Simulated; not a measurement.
Computed results, one entry a study.

## Collinear magnetic orders of Bi2Pt

Symmetry: P31m, No. 157, trigonal system. The conventional cell has a = 6.620 Å, b = 6.620 Å, c = 6.347 Å, α = 90.00°, β = 90.00°, γ = 120.00°. Bi has 3 Pt at 2.74 Å nearest. Bi has 3 Pt at 2.81 Å nearest. Bi has 3 Pt at 2.83 to 2.85 Å nearest. Pt has 6 Bi at 2.74 to 2.85 Å and 2 Pt at 3.05 Å nearest. Farther neighbours are not listed.

```xyz
9
Lattice="6.6200 0.0000 0.0000 -3.3100 5.7331 0.0000 0.0000 0.0000 6.3472" Properties=species:S:1:pos:R:3 pbc="T T T"
Bi    0.0000    0.0000    2.1022
Bi    3.3100    1.9110    1.3507
Bi    0.0000    3.8220    1.3507
Bi    4.0550    0.0000    4.6584
Bi   -2.0275    3.5118    4.6584
Bi    1.2825    2.2213    4.6584
Pt    1.7590    0.0000    6.3466
Pt   -0.8795    1.5233    6.3466
Pt    2.4305    4.2097    6.3466
```

* method: PBE; plane-wave spin-polarised DFT, collinear, PAW, self-consistent single point; PAW set soft_1 (and 1 further level or step)
* program: unnamed code
* settings of one run: cutoff 420 eV, 6×6×6 k-mesh, Fermi-Dirac occupations, smearing width 0.05 eV, search for lower states off, start orbitals atoms, PAW set soft 1
* cost: 2 runs, 2 min in all on 8 threads of Arm Neoverse N1, shared host (the runs of this entry)
* notes: The program’s warnings: seeded moment not kept. Functional: PBE. The cell is a computed entry of a database, at its computed volume; whether it is the phase that this substance takes at low temperature was not checked, so the results belong to this structure alone. The program’s own search for lower states was off in the run that this rests on.
* lowest state found: non-magnetic
* starts that kept a moment: 0 of 2

None of the 2 starts keeps a moment, so these runs find no magnetism at this level; orders in larger cells may still exist. The runs' energies spread over under 0.001 meV an atom.

[Logs and program files are shortened in this print: banners, set-up blocks, solver, clock and traceback lines can be left out without a mark of their own.]

[Logs are printed without paths, hosts, clocks, repeated set-up lines and the standing remarks that a program may print on its own settings, such as how far it seeks lower states.]

[Hosts, paths, dates, database ids (printed as entryN), source tags and the programs' standing remarks are cut or masked in the printed files.]

[Where a cell is said to come from a database of computed structures, the database is the Materials Project.]
